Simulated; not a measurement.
# SnSe2: accuracy against cost in an optics calculation

Aim: the cheapest settings that give the static response of SnSe2 within 1 % of the best run.

Method: DFT, PBE, plane-wave PAW, default files, scalar-relativistic, independent-particle optical response without local fields.

In doubt: the program warns that the response may not be converged on this k-mesh (in some of the runs), which bears on dielectric and field responses.

## (1) The starting structure

It takes space group P-3m1 (No. 164, trigonal). The conventional cell has a = 3.811 Å, b = 3.811 Å, c = 6.136 Å, α = 90.00°, β = 90.00°, γ = 120.00°. Nearest to Sn lie 6 Se at 2.68 Å. Nearest to Se lie 3 Sn at 2.68 Å. Farther neighbours and most contacts between anions are not listed.

## (2) Ground state and bands

First the ground state: is it a metal or has it a gap?

The input, input.yaml:

```yaml
crystal:
  lattice:
    - [3.811, 0.0, 0.0]
    - [-1.9055, 3.3004228138, 0.0]
    - [0.0, 0.0, 6.136]
  atoms:
    - { symbol: Sn, position: [0.0, 0.0, 0.0] }
    - { symbol: Se, position: [0.6666666667, 0.3333333333, 0.751] }
    - { symbol: Se, position: [0.3333333333, 0.6666666667, 0.249] }
kpoints:
  mp_grid: { grid: [7, 7, 4] }
  band_path:
    path:
      - [[0.0, 0.0, 0.0], [0.5, 0.0, 0.0], [0.33333333, 0.33333333, 0.0], [0.0, 0.0, 0.0], [0.0, 0.0, 0.5], [0.5, 0.0, 0.5], [0.33333333, 0.33333333, 0.5], [0.0, 0.0, 0.5]]
      - [[0.5, 0.0, 0.5], [0.5, 0.0, 0.0]]
      - [[0.33333333, 0.33333333, 0.0], [0.33333333, 0.33333333, 0.5]]
    npoints: 5
scf:
  occupations: { method: fermi_dirac, width: 0.05 }
  n_extra_bands: 7
hamiltonian:
  xc: pbe
  pseudopotentials: { kind: paw }
output:
  forces: true
  stress: true
  populations: true
  write_bands: true
```

Command:

```sh
$ dft run input.yaml --threads 4 --pin off --max-ram 8192MiB --backend cpu --events-out ev --progress --plain --runs-dir out
```

What it wrote:

```text
[...]
Crystal: 3 atoms, lattice volume = 77.178 Å³
Basis set: ecut = 420 eV, 1485 PW (Γ), exchange–correlation on 54×54×90 points (8 copies of the dense FFT grid, shifted against one another)
Bands: 30, of which v1, the nominal top of the filled ones, is band 23 counted from 1 (22 counted from 0)
[...]
Space group: P-3m1 (ITA 164), of the structure as read, at distance tolerance 4.3e-5 Å
k-points: 28 of 196
[...]
preconditioner: auto → Resta (q_TF=auto, 2.503 Å⁻¹)  ε∞=2.5  [insulator: Δε(μ)=0.833 eV  Ē_g=17.449 eV  σ=0.050 eV  W_gap=1.00  n_scr=22 (ndim 8)  ℏωp=21.6 eV  f_vac=0.080  D(μ)=0.00/eV (n_scr^D=0)  ε∞_Penn≈2.5]
[...]
SCF 1 converged in 6 iterations: F = -16963.270385 eV  dr2 = 2.66e-8
[...]
SCF converged after 6 iterations
Free energy (F): -16963.270385 eV
[...]
Fermi energy:    8.525652 eV
[...]
```

The job ended after 1.4 s (4 threads of Arm Neoverse V2, shared host; peak memory 0.47 GiB; 4.9 s of CPU time).

There is a gap, 0.73 eV on the path, so no carriers' term is needed. The cell is left with a pressure of 5.5 GPa and forces up to 0.79 eV/Å, as it stands unrelaxed at this level.

## (3) Spectrum

With the density converged, the vertical transitions are summed over the zone.

input.yaml, the sections that differ from step 2:

```yaml
kpoints:
  mp_grid: { grid: [7, 7, 4] }
scf:
  occupations: { method: fixed }
output:
  optics:
    e_range: [0, 15]
    de: 0.05
    sigma: 0.15
    nscf_kmesh: { grid: [12, 12, 6] }
    bands: { spectra_wanted_up_to: 15 }
# crystal, hamiltonian: as in step 2
```

What it wrote:

```text
[...]
Crystal: 3 atoms, lattice volume = 77.178 Å³
Basis set: ecut = 420 eV, 1485 PW (Γ)
Bands: 28, of which v1, the nominal top of the filled ones, is band 23 counted from 1 (22 counted from 0)
[...]
k-points: 28 of 196
[...]
SCF 1 converged in 9 iterations: F = -16963.270390 eV  dr2 = 1.03e-12
[...]
SCF converged after 9 iterations
Free energy (F): -16963.270390 eV
[...]
Fermi energy:    8.106149 eV
[...]
(head of the table of spectra)
# eps_inf(xx yy zz) = 11.705990 11.705990 11.135314
# eps_inf_bands = all
# eps_inf_summed_bands(xx yy zz) = 11.627015 11.627015 11.055589
# eps_inf_completed(xx yy zz) = 11.705990 11.705990 11.135314
# k_sum = mesh_cells
# eps2_relative_error = 0.0013
# eps_inf_relative_error = 0.0037
# f_sum_n_eff(xx yy zz) = 19.474708 19.474708 19.391275 of n_electrons = 46.000000
# f_sum_n_eff_momentum_only(xx yy zz) = 16.610866 16.610866 16.486124
# n_bands = 50
# n_bands_set_by = photon_energy
# valid_up_to_ev = 22.808531
# evaluated_top_ev = 74.800000
# all_electron_strengths = true
# band_completion = completed
# lanczos_steps = 7
# wanted_up_to_ev = 15.000000
# change_inside_cells = 0.0003 (estimated)
```

It took 36 s on 4 threads; peak memory 1.4 GiB.

The Im ε has structure finer than the step of the table below, so its rows give means over 0.5 eV, whole bins alone (the curve runs from 0 to 15 eV). Peaks (eV: height): E ∥ x or y 3.85: 18.5, 8.45: 5.46; E ∥ z 1.85: 10.1, 5.10: 17.5, 5.75: 17.3, 8.45: 5.88.

Im ε against photon energy; means over each step:

| photon energy (eV) | E ∥ x or y | E ∥ z |
| --- | --- | --- |
| 0.5 | 0 | 0 |
| 1.0 | 0.0748 | 0.265 |
| 1.5 | 2.27 | 5.89 |
| 2.0 | 5.23 | 9.71 |
| 2.5 | 6.81 | 6.62 |
| 3.0 | 7.39 | 3.98 |
| 3.5 | 16.2 | 3.46 |
| 4.0 | 17.5 | 5.19 |
| 4.5 | 15.5 | 9.33 |
| 5.0 | 16.0 | 16.1 |
| 5.5 | 11.1 | 15.8 |
| 6.0 | 8.57 | 13.7 |
| 6.5 | 5.60 | 8.35 |
| 7.0 | 4.14 | 4.85 |
| 7.5 | 2.72 | 3.34 |
| 8.0 | 3.49 | 4.08 |
| 8.5 | 4.96 | 5.55 |
| 9.0 | 3.50 | 4.60 |
| 9.5 | 2.74 | 3.59 |
| 10.0 | 2.10 | 2.75 |
| 10.5 | 1.75 | 1.78 |
| 11.0 | 1.55 | 1.46 |
| 11.5 | 1.28 | 1.36 |
| 12.0 | 1.04 | 1.23 |
| 12.5 | 0.972 | 0.972 |
| 13.0 | 0.934 | 0.769 |
| 13.5 | 0.905 | 0.712 |
| 14.0 | 0.810 | 0.611 |
| 14.5 | 0.614 | 0.509 |

## (4) K-mesh of the sum at mesh points

A plain sum over mesh points converges slowly, because sharp features of the joint density of states are sampled at few places.

input.yaml, as its differences from that of step 3:

```diff
@@ -21,3 +21,4 @@
     sigma: 0.15
-    nscf_kmesh: { grid: [12, 12, 6] }
+    nscf_kmesh: { grid: [4, 4, 3] }
+    kdotp_interpolation: "off"
     bands: { spectra_wanted_up_to: 15 }
```

The other runs of the series differ from it in this setting alone.

| k-mesh of the sum at mesh points | electronic dielectric constant ε∞, mean over x, y and z (by symmetry where fewer were run) | against the last (%) | curve against the last (%) | time | memory (GiB) |
| --- | --- | --- | --- | --- | --- |
| 4×4×3 | 16.87 | +46.35 | 59.7 | 2.8 s | 0.42 |
| 6×6×3 | 13.35 | +15.80 | 32.8 | 3.5 s | 0.43 |
| 7×7×4 | 12.38 | +7.42 | 21.6 | 4.4 s | 0.48 |
| 10×10×6 | 11.71 | +1.59 | 12.9 | 8.5 s | 0.69 |
| 13×13×7 | 11.57 | +0.42 | 10.7 | 14 s | 0.94 |
| 18×18×10 | 11.52 | +0.00 | 0.0 | 33 s | 1.9 |

The curve's departure is the area between Im ε of a run and of the last, over the area under the last, as far as both reach. Times are for 4 threads of Arm Neoverse V2, shared host.

The Im ε, E ∥ x or y has structure finer than the step of the table below, so its rows give means over 0.5 eV, whole bins alone (the curve runs from 0 to 15 eV). Peaks (eV: height): 4×4×3 1.80: 23.4, 2.45: 12.3, 3.35: 47.3, 4.05: 43.9, 4.75: 24.9, 6.00: 12.6; 10×10×6 2.40: 7.45, 3.60: 19.3, 4.35: 18.8, 5.20: 17.8, 5.80: 12.5, 8.40: 5.88; 18×18×10 2.45: 7.49, 3.80: 18.6, 4.60: 18.0, 8.45: 5.55.

The runs together, line E ∥ x or y. The Im ε, E ∥ x or y by photon energy; means over each step:

| photon energy (eV) | 4×4×3 | 10×10×6 | 18×18×10 |
| --- | --- | --- | --- |
| 0.5 | 0 | 0 | 0 |
| 1.0 | 0.535 | 0.120 | 0.0874 |
| 1.5 | 7.51 | 2.63 | 2.29 |
| 2.0 | 11.2 | 5.80 | 5.11 |
| 2.5 | 9.72 | 6.24 | 7.02 |
| 3.0 | 15.7 | 8.37 | 7.44 |
| 3.5 | 23.4 | 17.5 | 16.0 |
| 4.0 | 30.5 | 14.6 | 17.6 |
| 4.5 | 15.7 | 16.4 | 16.0 |
| 5.0 | 16.9 | 16.1 | 15.2 |
| 5.5 | 4.63 | 11.3 | 11.4 |
| 6.0 | 9.98 | 8.84 | 8.50 |
| 6.5 | 3.21 | 5.51 | 5.54 |
| 7.0 | 3.06 | 3.53 | 4.20 |
| 7.5 | 3.96 | 3.30 | 2.65 |
| 8.0 | 3.03 | 3.28 | 3.51 |
| 8.5 | 5.65 | 5.02 | 4.96 |
| 9.0 | 3.18 | 3.39 | 3.46 |
| 9.5 | 2.16 | 2.97 | 2.78 |
| 10.0 | 3.27 | 1.89 | 2.12 |
| 10.5 | 2.01 | 1.82 | 1.74 |
| 11.0 | 1.26 | 1.65 | 1.56 |
| 11.5 | 0.760 | 1.17 | 1.27 |
| 12.0 | 1.10 | 1.06 | 1.04 |
| 12.5 | 1.05 | 0.995 | 0.980 |
| 13.0 | 1.03 | 0.912 | 0.921 |
| 13.5 | 1.05 | 0.875 | 0.909 |
| 14.0 | 1.04 | 0.844 | 0.810 |
| 14.5 | 0.625 | 0.609 | 0.616 |

From 13×13×7 on, the result stays within 1 % of the last run, at 42 % of its time. The curve still moves by 11 % between the last two runs.

## (5) K-mesh with k·p interpolation

Interpolation inside the mesh's cells should converge on much coarser meshes.

input.yaml, as its differences from that of step 4:

```diff
@@ -21,4 +21,3 @@
     sigma: 0.15
-    nscf_kmesh: { grid: [4, 4, 3] }
-    kdotp_interpolation: "off"
+    nscf_kmesh: { grid: [6, 6, 2] }
     bands: { spectra_wanted_up_to: 15 }
```

The other runs of the series differ from it in this setting alone.

```
k-mesh with k·p interpolation  electronic dielectric constant ε∞, mean over x, y and z (by symmetry where fewer were run)  against the last (%)  main peak (eV)  curve against the last (%)  time  memory (GiB)
                        6×6×2                                                                                       11.51                 -0.05            3.87                         0.1  14 s          0.74
                        6×6×3                                                                                       11.51                 -0.02            3.87                         0.0  20 s          0.76
                        9×9×4                                                                                       11.51                 -0.01            3.87                         0.0  51 s             1
                      12×12×6                                                                                       11.52                 -0.00            3.87                         0.0  36 s           1.4
                      15×15×8                                                                                       11.52                 +0.00            3.87                         0.0  64 s             2
```

Times are for 4 threads of Arm Neoverse V2, shared host.

The Im ε, E ∥ x or y has structure finer than the step of the table below, so its rows give means over 0.5 eV, whole bins alone (the curve runs from 0 to 15 eV). Peaks (eV: height): 6×6×2 3.85: 18.4, 8.45: 5.46; 9×9×4 = 15×15×8 3.85: 18.5, 8.45: 5.46.

The runs together, line E ∥ x or y. Im ε, E ∥ x or y against photon energy; means over each step:

| photon energy (eV) | 6×6×2 | 9×9×4 = 15×15×8 |
| --- | --- | --- |
| 0.5 | 0 | 0 |
| 1.0 | 0.0746 | 0.0751 |
| 1.5 | 2.27 | 2.27 |
| 2.0 | 5.23 | 5.23 |
| 2.5 | 6.81 | 6.81 |
| 3.0 | 7.38 | 7.39 |
| 3.5 | 16.2 | 16.2 |
| 4.0 | 17.5 | 17.5 |
| 4.5 | 15.5 | 15.5 |
| 5.0 | 16.0 | 16.0 |
| 5.5 | 11.1 | 11.1 |
| 6.0 | 8.57 | 8.57 |
| 6.5 | 5.60 | 5.59 |
| 7.0 | 4.14 | 4.14 |
| 7.5 | 2.73 | 2.72 |
| 8.0 | 3.49 | 3.49 |
| 8.5 | 4.96 | 4.97 |
| 9.0 | 3.51 | 3.50 |
| 9.5 | 2.74 | 2.74 |
| 10.0 | 2.10 | 2.10 |
| 10.5 | 1.75 | 1.75 |
| 11.0 | 1.55 | 1.55 |
| 11.5 | 1.28 | 1.28 |
| 12.0 | 1.04 | 1.04 |
| 12.5 | 0.971 | 0.972 |
| 13.0 | 0.932 | 0.933 |
| 13.5 | 0.904 | 0.905 |
| 14.0 | 0.809 | 0.810 |
| 14.5 | 0.613 | 0.613 |

Even the cheapest run, 6×6×2, lies within 1 % of the last. The whole curve is within 5 % from 6×6×2 on.

## (6) Number of bands

Each empty band adds transitions at higher energy and a little to the static response.

input.yaml, as its differences from that of step 5:

```diff
@@ -21,3 +21,3 @@
     sigma: 0.15
-    nscf_kmesh: { grid: [6, 6, 2] }
-    bands: { spectra_wanted_up_to: 15 }
+    nscf_kmesh: { grid: [12, 12, 6] }
+    bands: { spectra_wanted_up_to: 6 }
```

The other runs of the series differ from it in this setting alone.

```csv
number of bands,ε∞ from the summed bands alone,against the last (%),main peak (eV),time,memory (GiB)
34 bands,11.35,-1.35,3.87,27 s,1.3
41 bands,11.41,-0.80,3.87,33 s,1.3
50 bands,11.44,-0.55,3.87,36 s,1.4
71 bands,11.48,-0.21,3.87,47 s,1.5
115 bands,11.5,+0.00,3.87,87 s,2.1
```

Times are for 4 threads of Arm Neoverse V2, shared host.

The runs together, line E ∥ x or y. Im ε, E ∥ x or y, 34 bands = 50 bands = 115 bands against photon energy; read off at these points:

photon energy (eV), Im ε, E ∥ x or y, 34 bands = 50 bands = 115 bands and a bar:
```
     0.80        0.0 
     1.00        0.0 
     1.20        0.3 
     1.40        1.7 ###
     1.60        2.9 #####
     1.80        4.1 #######
     2.00        5.3 #########
     2.20        6.2 ##########
     2.40        7.1 ############
     2.45        7.2 ############
     2.60        6.8 ###########
     2.80        5.8 #########
     3.00        6.2 ##########
     3.20       11.1 ##################
     3.40       16.6 ###########################
     3.60       16.4 ###########################
     3.80       18.1 #############################
     3.85       18.5 ##############################
     4.00       17.6 #############################
     4.20       16.4 ###########################
     4.40       15.5 #########################
     4.60       15.2 #########################
     4.80       16.3 ###########################
     4.95       17.0 ############################
     5.00       16.9 ###########################
     5.20       14.1 #######################
     5.40       11.1 ##################
     5.60       10.5 #################
     5.80       10.8 #################
     6.00        8.5 ##############
```

From 41 bands on, the result stays within 1 % of the last run, at 38 % of its time. With the program's estimate for the higher bands added, the runs give 11.52 to 11.52, so the estimate removes most of this error.

## (7) Basis size

The basis has to describe filled and empty states alike.

input.yaml, as its differences from that of step 6:

```diff
@@ -16,2 +16,4 @@
   pseudopotentials: { kind: paw }
+basis:
+  ecutwfc: 230.0
 output:
@@ -22,2 +24,2 @@
     nscf_kmesh: { grid: [12, 12, 6] }
-    bands: { spectra_wanted_up_to: 6 }
+    bands: { spectra_wanted_up_to: 15 }
```

The other runs of the series differ from it in this setting alone.

```
basis size  electronic dielectric constant ε∞, mean over x, y and z (by symmetry where fewer were run)  against the last (%)  main peak (eV)  curve against the last (%)  time  memory (GiB)
    230 eV                                                                                       11.57                 +0.44            3.84                         3.9  28 s           1.4
    290 eV                                                                                       11.51                 -0.09            3.87                         0.8  33 s           1.4
    360 eV                                                                                       11.52                 +0.01            3.87                         0.1  36 s           1.4
    420 eV                                                                                       11.52                 +0.00            3.87                         0.0  36 s           1.4
    520 eV                                                                                       11.52                 -0.00            3.87                         0.0  46 s           1.5
    670 eV                                                                                       11.52                 +0.00            3.87                         0.0  59 s           1.7
```

Times are for 4 threads of Arm Neoverse V2, shared host.

Even the cheapest run, 230 eV, lies within 1 % of the last. The whole curve is within 5 % from 230 eV on.

## (8) K-mesh of the static perturbation run

This series holds local fields and the functional's kernel, unlike the sums above. Perturbation theory needs no empty bands, but the field response converges with the mesh more slowly than the energy.

input.yaml, the sections that differ from step 7:

```yaml
kpoints:
  mp_grid: { grid: [4, 4, 2] }
dielectric:
  field_mesh: kpoints
# crystal, scf, hamiltonian: as in step 7
# basis: removed
# output: removed
```

The other runs of the series differ from it in this setting alone.

| k-mesh of the static perturbation run | electronic dielectric constant ε∞, mean over x, y and z (by symmetry where fewer were run) | against the last (%) | time | memory (GiB) |
| --- | --- | --- | --- | --- |
| 4×4×2 | 8.374 | -16.87 | 4.9 s | 0.49 |
| 5×5×3 | 9.087 | -9.79 | 8 s | 0.55 |
| 7×7×4 | 9.807 | -2.64 | 20 s | 0.78 |
| 9×9×5 | 10.07 | +0.00 | 36 s | 1.2 |

Times are for 4 threads of Arm Neoverse V2, shared host.

The last two runs still differ by 2.6 %, so the k-mesh of the static perturbation run isn't converged to 1 % within this series.

## (9) Results

```json
{
  "k-mesh of the sum at mesh points": "13×13×7 (11.57, 14 s)",
  "k-mesh with k·p interpolation": "6×6×2 (11.51, 14 s)",
  "number of bands": "41 bands (11.41, 33 s)",
  "basis size": "230 eV (11.57, 28 s)",
  "k-mesh of the static perturbation run": "not converged (10.07, 36 s)"
}
```

Settings that hold the static response within 1 %: k-mesh of the sum at mesh points: 13×13×7; number of bands (summed bands alone): 41 bands; basis size: 230 eV; k-mesh with k·p interpolation: 6×6×2. Not converged here: k-mesh of the static perturbation run. The static response is most sensitive to the k-mesh of the sum at mesh points, where the cheapest run is off by 46.4 %. For the whole curve within 5 %: k-mesh with k·p interpolation: 6×6×2; basis size: 230 eV. Converging each setting alone doesn't prove that they hold together. Convergence concerns the numerics only. In the base spectrum excitons and phonon-assisted transitions are missing, and so are local fields; PBE gaps are as a rule too small, which pulls the onset down and ε∞ up. In the base run ε includes the program's bounded estimate of what the bands above those summed add. Spin-orbit coupling is left out although heavy atoms are present.

[Logs are printed without paths, hosts, clocks, repeated set-up lines and the standing remarks that a program may print on its own settings, such as how far it seeks lower states.]

[Hosts, paths, dates, database ids (printed as entryN), source tags and the programs' standing remarks are cut or masked in the printed files.]
